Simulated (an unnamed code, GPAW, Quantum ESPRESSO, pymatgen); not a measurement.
# Mg2Si: is the PBE cell converged?

A determination of Mg2Si (Inorganic Materials (USSR) (see: Izv.Akad.Nauk, Neorg.Mater.) 1 989 1965; from the Crystallography Open Database) has the symmetry Fm-3m by its coordinates and, in the standard setting, a = 6.3380 Å; the temperature isn't stated. Of 1 other database entry left by a screen for date, conditions and known doubts (one for each paper, copies merged, outliers from papers on other subjects dropped), 1 agrees within 0.3 % on the edges; its volume differs by +0.6 %. The runs start from another database entry of the same phase, one of these (a = 6.3500 Å). The calculations give a static lattice, without the thermal and zero-point expansion that the measured cell holds, so a cell somewhat smaller than measured can be the better one. Before PBE is judged against this, how far do numerical settings and the program move its result?

Program: the unnamed code. Level of theory: plane-wave DFT, scalar-relativistic, without spin-orbit coupling; levels PBE, program as each step says. Results are calculated unless marked as measured.

### Step 1. Set-up

It takes space group Fm-3m (No. 225, cubic). The conventional cell has a = 6.350 Å, b = 6.350 Å, c = 6.350 Å, α = 90.00°, β = 90.00°, γ = 90.00°. Nearest to Mg lie 4 Si at 2.75 Å. Si has 8 Mg at 2.75 Å nearest. Farther neighbours are not listed.

As a file:

```cif
data_structure
_symmetry_space_group_name_H-M 'P 1'
_symmetry_Int_Tables_number 1
_cell_length_a 4.4901
_cell_length_b 4.4901
_cell_length_c 4.4901
_cell_angle_alpha 60.000
_cell_angle_beta 60.000
_cell_angle_gamma 60.000
_cell_volume 64.01
loop_
_atom_site_label
_atom_site_type_symbol
_atom_site_fract_x
_atom_site_fract_y
_atom_site_fract_z
_atom_site_occupancy
Mg1 Mg 0.25000 0.25000 0.25000 1
Mg2 Mg 0.75000 0.75000 0.75000 1
Si3 Si 0.00000 0.00000 0.00000 1
```

### Step 2. PBE, the base run

PBE is the base level; it sets the cell against which the other runs are read. The cutoff is 420 eV.

The input, input.yaml:

```yaml
crystal:
  lattice:
    - [0.0, 3.175, 3.175]
    - [3.175, 0.0, 3.175]
    - [3.175, 3.175, 0.0]
  atoms:
    - { symbol: Mg, position: [0.25, 0.25, 0.25] }
    - { symbol: Mg, position: [0.75, 0.75, 0.75] }
    - { symbol: Si, position: [0.0, 0.0, 0.0] }
kpoints:
  mp_grid: { grid: [9, 9, 9] }
scf:
  occupations: { method: fermi_dirac, width: 0.05 }
hamiltonian:
  xc: pbe
  pseudopotentials: { kind: paw }
relax:
  f_tol: 0.01
  max_steps: 60
  cell: { stress_tol: 0.02 }
output:
  forces: true
  stress: true
  write_density: true
  write_potential: true
  elf: true
  volumetric_format: npy
```

The run is started by

```
$ dft run input.yaml --threads 4 --pin off --max-ram 8192MiB --backend cpu --events-out ev --progress --plain --runs-dir out
```

Numbers of over 12 decimals in the logs are rounded to 6 here.

The log of the run:

```text
Engine: dft, aarch64-unknown-linux-gnu
Pseudopotentials: kind: paw
Pseudopotential: Mg, paw, valence charge 10, recommended cutoff 420 eV (normal), Mg.paw
Pseudopotential: Si, paw, valence charge 4, recommended cutoff 420 eV (normal), Si.paw
Functional definition: PBE
  parameter kappa = 0.804
  parameter beta = 0.066725
  exchange = pbe_x(kappa = kappa, mu = beta*pi^2/3)
  correlation = pbe_c(beta = beta)
Crystal: 3 atoms, lattice volume = 64.012 Å³
Basis set: ecut = 420 eV, 1243 PW (Γ), exchange–correlation on 64×64×64 points (8 copies of the dense FFT grid, shifted against one another)
Bands: 16, of which v1, the nominal top of the filled ones, is band 12 counted from 1 (11 counted from 0)
Symmetry: 48 space group operations
Space group: Fm-3m (ITA 225), of the structure as read, at distance tolerance 4.0e-5 Å
k-points: 35 of 729
Non-local potential: Mg, projectors of the file, l = 0: 3, l = 1: 2, l = 2: 1
Non-local potential: Si, projectors of the file, l = 0: 2, l = 1: 2, l = 2: 2
PAW form: soft (Blöchl's): semilocal exchange-correlation on the pseudo side does not see the compensation charge
PAW one-centre angular grid: Mg, 110 points (default); XC on 64 Gauss nodes
PAW one-centre angular grid: Si, 110 points (default); XC on 64 Gauss nodes
Initial density: superposition of atomic densities (neutral atoms: chi_scale 0, normalization atom), corrected by the library's trained network
Initial wavefunctions: pseudopotential atomic-orbital guess
Functional: x = pbe(κ = 0.804, μ = 0.219515), c = pbe(β = 0.066725)
SCF iter   1: F=—  HF=-4483.901909 eV  |F-HF|=—  |Δ(HF+E_count)|=         —  Δρ=4.39e-3  dr2=3.26e-2  ethr=1.77e-3  ⟨swp⟩=5.4  Hψ=2823  notcnv=0
preconditioner: auto → none  [insulator: Δε(μ)=0.205 eV  Ē_g=7.010 eV  σ=0.050 eV  W_gap=0.77  n_scr=14 (ndim 8)  ℏωp=13.1 eV  f_vac=0.012  D(μ)=0.09/eV (n_scr^D=0)  ε∞_Penn≈4.5]
SCF iter   2: F=—  HF=-4483.891502 eV  |F-HF|=—  |Δ(HF+E_count)|=   1.04e-2  Δρ=1.06e-3  dr2=7.66e-4  ethr=1.36e-4  ⟨swp⟩=2.0  Hψ=1079  notcnv=0
SCF iter   3: F=—  HF=-4483.891591 eV  |F-HF|=—  |Δ(HF+E_count)|=   8.94e-5  Δρ=4.85e-4  dr2=1.79e-4  ethr=3.19e-6  ⟨swp⟩=1.1  Hψ=565  notcnv=0
SCF iter   4: F=—  HF=-4483.891631 eV  |F-HF|=—  |Δ(HF+E_count)|=   3.96e-5  Δρ=2.07e-5  dr2=2.51e-7  ethr=7.44e-7  ⟨swp⟩=1.7  Hψ=583  notcnv=0
SCF iter   5: F=—  HF=-4483.891623 eV  |F-HF|=—  |Δ(HF+E_count)|=   8.14e-6  Δρ=4.60e-6  dr2=9.25e-9  ethr=1.05e-9  ⟨swp⟩=3.0  Hψ=1018  notcnv=0
SCF iter   6: F=-4483.891623 eV  HF=-4483.891623 eV  |F-HF|=5.18e-11  |Δ(HF+E_count)|=   9.93e-9  Δρ=5.08e-7  dr2=2.20e-10  ethr=3.86e-11  ⟨swp⟩=5.1  Hψ=2815  notcnv=0
SCF 1 converged in 6 iterations: F = -4483.891623 eV  dr2 = 2.20e-10
  greatest PAW one-centre occupation: 1.000 electrons in one spin orbital (limit 2), on the Mg atom at site 1 (counted from 0), in its partial waves of l = 0
relax step   1: F+E_penalty+E_count = -4483.89162294 eV  Δ(F+E_penalty+E_count) = +0.000e0 eV  max|allowed force component| = 4.626e-17 eV/Å  Δτ_max = 0.0000 Å  P = +0.379 GPa  Ω = 64.012 Å³  (6 SCF iters, dr2 threshold 1.00e-7 eV, accepted)
[...]
relax step   2: F+E_penalty+E_count = -4483.89207326 eV  Δ(F+E_penalty+E_count) = -4.503e-4 eV  max|allowed force component| = 7.710e-17 eV/Å  Δτ_max = 0.0000 Å  P = -0.097 GPa  Ω = 64.572 Å³  energy of the carried Pulay correction = -3.648e-5 eV  (4 SCF iters, dr2 threshold 3.00e-7 eV, accepted)
[...]
relax step   3: F+E_penalty+E_count = -4483.89211611 eV  Δ(F+E_penalty+E_count) = -4.285e-5 eV  max|allowed force component| = 7.710e-17 eV/Å  Δτ_max = 0.0000 Å  P = -0.001 GPa  Ω = 64.457 Å³  energy of the carried Pulay correction = -2.901e-5 eV  (4 SCF iters, dr2 threshold 2.37e-8 eV, accepted)
[...]
relax step   4: F+E_penalty+E_count = -4483.89214220 eV  Δ(F+E_penalty+E_count) = -2.609e-5 eV  max|allowed force component| = 8.018e-17 eV/Å  Δτ_max = 0.0000 Å  P = -0.001 GPa  Ω = 64.457 Å³  stress off target by 5.34e-4 GPa  SCF on the basis re-selected at this cell (its energy is not comparable with the rows above)  (5 SCF iters)
basis re-selected at this cell: Δ(F+E_penalty+E_count) = -2.609e-5 eV, ΔP = +0.000 GPa vs the last step (what re-selecting the basis moved, of the pressure what is left beyond the Pulay correction that the steps carried, after the strain that the cell walked since its last selection, with what the two solves' SCF thresholds leave and, on support functions, any second-order correction that the steps lacked; it is no m [...]
SCF converged after 5 iterations
Free energy (F): -4483.892142 eV
Harris-Foulkes:  -4483.892142 eV  (|F-HF|=1.82e-12)
Internal energy: -4483.891633 eV  (E = F + TS)
E sigma→0 (E₀):  -4483.891887 eV
Entropy (-TS):   -0.000509 eV (-0.170 meV/atom)
Fermi energy:    5.968225 eV
--- Per-component energies (eV) ---
  E_band       = -705.378924
  E_kinetic    = 190.454378
  E_local      = -3404.766126  (includes V_loc(G=0)·N_el)
  E_nonlocal   = 216.880712
  E_hartree    = 1235.734578
  E_xc         = -112.625752
  E_vxc        = -120.877422  (∫ρ·V_xc dr)
  E_paw        = -1097.602649  (= ΣΔE_a)
  E_vpaw       = -58.539625  (= ΣTr[D̂ρ^β])
  E_aug_tail   = 0.000006  (compensation charges beyond the density's cutoff)
  E_ewald      = -1511.966780
  E_smearing   = -0.000509  (= −TS)
  E_closure    = 0.000000  (closes the sum)
  Σ components = -4483.892142   (vs F -4483.892142, Δ=0.00e0)
--- Forces (eV/Å), atoms counted from 1 ---
  atom   1  Mg     0.00000000     0.00000000     0.00000000
  atom   2  Mg    -0.00000000    -0.00000000    -0.00000000
  atom   3  Si    -0.00000000     0.00000000     0.00000000
  max |Σ_I F_I| component: 3.70e-17 eV/Å
--- Stress (GPa, compression-positive) ---
       -0.000534      -0.000000       0.000000
        0.000000      -0.000534       0.000000
       -0.000000       0.000000      -0.000534
  P = ⅓ Tr σ = -0.0005 GPa (-0.005 kbar)
--- Band table (eV; the first three rows and the last of 35) ---
  k-point 0: bands = [... 8 lower, -3.2528, 5.8271, 5.8271, 5.8271, 7.6674, 8.3955, 8.3955, 8.3955]
  k-point 1: bands = [... 8 lower, -3.1421, 4.8625, 5.7023, 5.7023, 7.8800, 8.6195, 8.6195, 8.9366]
  k-point 2: bands = [... 8 lower, -2.8231, 3.4049, 5.4588, 5.4588, 7.5570, 8.8673, 8.8673, 10.3167]
  k-point 34: bands = [... 8 lower, -1.2982, 2.0481, 2.4789, 3.3937, 8.3234, 8.9142, 9.3212, 10.6128]
--- Relaxed structure (3 steps of the walk, 3 accepted, 1 SCFs on fresh bases) ---
  F+E_penalty+E_count = -4483.89214220 eV   max|allowed force component| = 8.018e-17 eV/Å   (the final SCF, on the basis selected at the relaxed cell)
  cell:  # Å, volume = 64.4570 Å³
    - [0, 3.182340, 3.182340]
    - [3.182340, 0, 3.182340]
    - [3.182340, 3.182340, 0]
  atoms:
    - { symbol: Mg, position: [0.25, 0.25, 0.25] }
    - { symbol: Mg, position: [0.75, 0.75, 0.75] }
    - { symbol: Si, position: [0, 0, 0] }
```

Elapsed: 2.4 s, on 4 threads of Arm Neoverse V2, shared host; peak memory 0.35 GiB; 7.7 s of CPU time.

The steps of the relaxation:

| step | energy less that of the first step (eV) | largest force component (eV/Å) | pressure (GPa) | volume (Å³) |
| --- | --- | --- | --- | --- |
| 1 | 0.0000 | 0.0000 | 0.38 | 64.01 |
| 2 | -0.0004 | 0.0000 | -0.10 | 64.57 |
| 3 | -0.0005 | 0.0000 | 0.00 | 64.46 |
| 4* | -0.0005 | 0.0000 | 0.00 | 64.46 |

Relaxation steps marked * repeat the geometry before them on a plane-wave basis chosen anew for their cell, so energy and pressure can jump there.

Forces are held to the 48 operations that the run works with; a distortion that breaks them can't arise in this run.

| conventional cell, symmetrised | before | after | change |
| --- | --- | --- | --- |
| a (Å) | 6.350 | 6.365 | +0.2 % |
| b (Å) | 6.350 | 6.365 | +0.2 % |
| c (Å) | 6.350 | 6.365 | +0.2 % |
| volume (Å³/atom) | 21.34 | 21.49 | +0.7 % |

The relaxed structure:

```
Mg Si
1.0
     0.00000    3.18234    3.18234
     3.18234    0.00000    3.18234
     3.18234    3.18234    0.00000
Mg Si
2 1
Direct
  0.25000 0.25000 0.25000
  0.75000 0.75000 0.75000
  0.00000 0.00000 0.00000
```

Conventional cell: a = 6.3647 Å (+0.42 %); volume 21.486 Å³ an atom.

PBE: volume error +1.3 %.

### Step 3. PBE, k-mesh 7×7×7

This run takes the base input with another k-mesh, to see whether the cell has converged in Brillouin-zone sampling.

Changes to input.yaml since step 2:

```diff
@@ -10,3 +10,3 @@
 kpoints:
-  mp_grid: { grid: [9, 9, 9] }
+  mp_grid: { grid: [7, 7, 7] }
 scf:
@@ -23,5 +23 @@
   stress: true
-  write_density: true
-  write_potential: true
-  elf: true
-  volumetric_format: npy
```

The log of the run:

```text
[...]
Crystal: 3 atoms, lattice volume = 64.012 Å³
Basis set: ecut = 420 eV, 1243 PW (Γ), exchange–correlation on 64×64×64 points (8 copies of the dense FFT grid, shifted against one another)
Bands: 16, of which v1, the nominal top of the filled ones, is band 12 counted from 1 (11 counted from 0)
Symmetry: 48 space group operations
[...]
k-points: 20 of 343
[...]
-0.000000      -0.000000      -0.000425
  P = ⅓ Tr σ = -0.0004 GPa (-0.004 kbar)
--- Relaxed structure (3 steps of the walk, 3 accepted, 1 SCFs on fresh bases) ---
[...]
cell:  # Å, volume = 64.4450 Å³
    - [0, 3.182143, 3.182143]
    - [3.182143, 0, 3.182143]
    - [3.182143, 3.182143, 0]
  atoms:
    - { symbol: Mg, position: [0.25, 0.25, 0.25] }
    - { symbol: Mg, position: [0.750000, 0.750000, 0.750000] }
    - { symbol: Si, position: [0, 0, 0] }
[key lines of the parts left out:]
SCF converged after 5 iterations
Free energy (F): -4483.884851 eV
Fermi energy:    5.983229 eV
```

Wall time 1.5 s (4 threads); peak memory 0.31 GiB; 4.3 s of CPU time.

Conventional cell: a = 6.3643 Å (+0.41 %); volume 21.482 Å³ an atom.

PBE, k-mesh 7×7×7: volume error +1.2 %, against +1.3 % for PBE; the edges move by 0.01 % at most.

### Step 4. PBE, cutoff 600 eV

This run takes the base input with another plane-wave cutoff. Stress converges more slowly with the basis than energy does, so cells feel a low cutoff first.

Changes to input.yaml since step 3:

```diff
@@ -10,3 +10,3 @@
 kpoints:
-  mp_grid: { grid: [7, 7, 7] }
+  mp_grid: { grid: [9, 9, 9] }
 scf:
@@ -23 +23,3 @@
   stress: true
+basis:
+  ecutwfc: 600
```

The log of the run:

```text
[...]
Crystal: 3 atoms, lattice volume = 64.012 Å³
Basis set: ecut = 600 eV, 2109 PW (Γ), exchange–correlation on 72×72×72 points (8 copies of the dense FFT grid, shifted against one another)
Bands: 16, of which v1, the nominal top of the filled ones, is band 12 counted from 1 (11 counted from 0)
Symmetry: 48 space group operations
[...]
k-points: 35 of 729
[...]
-0.000000      -0.000000      -0.000965
  P = ⅓ Tr σ = -0.0010 GPa (-0.010 kbar)
--- Relaxed structure (3 steps of the walk, 3 accepted, 1 SCFs on fresh bases) ---
[...]
cell:  # Å, volume = 64.4540 Å³
    - [0, 3.182291, 3.182291]
    - [3.182291, 0, 3.182291]
    - [3.182291, 3.182291, 0]
  atoms:
    - { symbol: Mg, position: [0.25, 0.25, 0.25] }
    - { symbol: Mg, position: [0.750000, 0.750000, 0.750000] }
    - { symbol: Si, position: [0, 0, 0] }
[key lines of the parts left out:]
SCF converged after 5 iterations
Free energy (F): -4483.892918 eV
Fermi energy:    5.968465 eV
```

Run time: 2.9 s. Hardware: 4 threads; peak memory 0.39 GiB.

Conventional cell: a = 6.3646 Å (+0.42 %); volume 21.485 Å³ an atom.

PBE, cutoff 600 eV: volume error +1.3 %, against +1.3 % for PBE; the edges move by 0.00 % at most.

### Step 5. PBE, k-mesh 12×12×12

This run takes the base input with another k-mesh, to see whether the cell has converged in Brillouin-zone sampling.

Changes to input.yaml since step 4:

```diff
@@ -10,3 +10,3 @@
 kpoints:
-  mp_grid: { grid: [9, 9, 9] }
+  mp_grid: { grid: [12, 12, 12] }
 scf:
@@ -23,3 +23 @@
   stress: true
-basis:
-  ecutwfc: 600
```

The log of the run:

```text
[...]
Crystal: 3 atoms, lattice volume = 64.012 Å³
Basis set: ecut = 420 eV, 1243 PW (Γ), exchange–correlation on 64×64×64 points (8 copies of the dense FFT grid, shifted against one another)
Bands: 16, of which v1, the nominal top of the filled ones, is band 12 counted from 1 (11 counted from 0)
Symmetry: 48 space group operations
[...]
k-points: 72 of 1728
[...]
-0.000000      -0.000000      -0.000506
  P = ⅓ Tr σ = -0.0005 GPa (-0.005 kbar)
--- Relaxed structure (3 steps of the walk, 3 accepted, 1 SCFs on fresh bases) ---
[...]
cell:  # Å, volume = 64.4620 Å³
    - [0, 3.182423, 3.182423]
    - [3.182423, 0, 3.182423]
    - [3.182423, 3.182423, 0]
  atoms:
    - { symbol: Mg, position: [0.25, 0.25, 0.25] }
    - { symbol: Mg, position: [0.75, 0.75, 0.75] }
    - { symbol: Si, position: [0, 0, 0] }
[key lines of the parts left out:]
SCF converged after 5 iterations
Free energy (F): -4483.893665 eV
Fermi energy:    5.964838 eV
```

The job ended after 3.5 s (4 threads; peak memory 0.38 GiB; 12 s of CPU time).

Conventional cell: a = 6.3648 Å (+0.42 %); volume 21.487 Å³ an atom.

PBE, k-mesh 12×12×12: volume error +1.3 %, against +1.3 % for PBE; the edges move by 0.00 % at most.

### Step 6. PBE, smearing 0.01 eV

This run takes the base input with another smearing width, since occupation smearing acts like an electronic temperature.

Changes to input.yaml since step 5:

```diff
@@ -10,5 +10,5 @@
 kpoints:
-  mp_grid: { grid: [12, 12, 12] }
+  mp_grid: { grid: [9, 9, 9] }
 scf:
-  occupations: { method: fermi_dirac, width: 0.05 }
+  occupations: { method: fermi_dirac, width: 0.01 }
 hamiltonian:
```

The log of the run:

```text
[...]
Crystal: 3 atoms, lattice volume = 64.012 Å³
Basis set: ecut = 420 eV, 1243 PW (Γ), exchange–correlation on 64×64×64 points (8 copies of the dense FFT grid, shifted against one another)
Bands: 16, of which v1, the nominal top of the filled ones, is band 12 counted from 1 (11 counted from 0)
Symmetry: 48 space group operations
[...]
k-points: 35 of 729
[...]
-0.000000      -0.000000      -0.000548
  P = ⅓ Tr σ = -0.0005 GPa (-0.005 kbar)
--- Relaxed structure (3 steps of the walk, 3 accepted, 1 SCFs on fresh bases) ---
[...]
cell:  # Å, volume = 64.4593 Å³
    - [0, 3.182380, 3.182380]
    - [3.182380, 0, 3.182380]
    - [3.182380, 3.182380, 0]
  atoms:
    - { symbol: Mg, position: [0.25, 0.25, 0.25] }
    - { symbol: Mg, position: [0.750000, 0.750000, 0.750000] }
    - { symbol: Si, position: [0, 0, 0] }
[key lines of the parts left out:]
SCF converged after 5 iterations
Free energy (F): -4483.892035 eV
Fermi energy:    5.972605 eV
```

The job ended after 2.1 s (4 threads; peak memory 0.34 GiB).

Conventional cell: a = 6.3648 Å (+0.42 %); volume 21.486 Å³ an atom.

PBE, smearing 0.01 eV: volume error +1.3 %, against +1.3 % for PBE; the edges move by 0.00 % at most.

(Part 1 of 2 ends here.)

[Logs are printed without paths, hosts, clocks, repeated set-up lines and the standing remarks that a program may print on its own settings, such as how far it seeks lower states.]

[Hosts, paths, dates, database ids (printed as entryN), source tags and the programs' standing remarks are cut or masked in the printed files.]

[Quantum ESPRESSO's closing line is left out.]

[This study's Quantum ESPRESSO runs used version 7.5.]
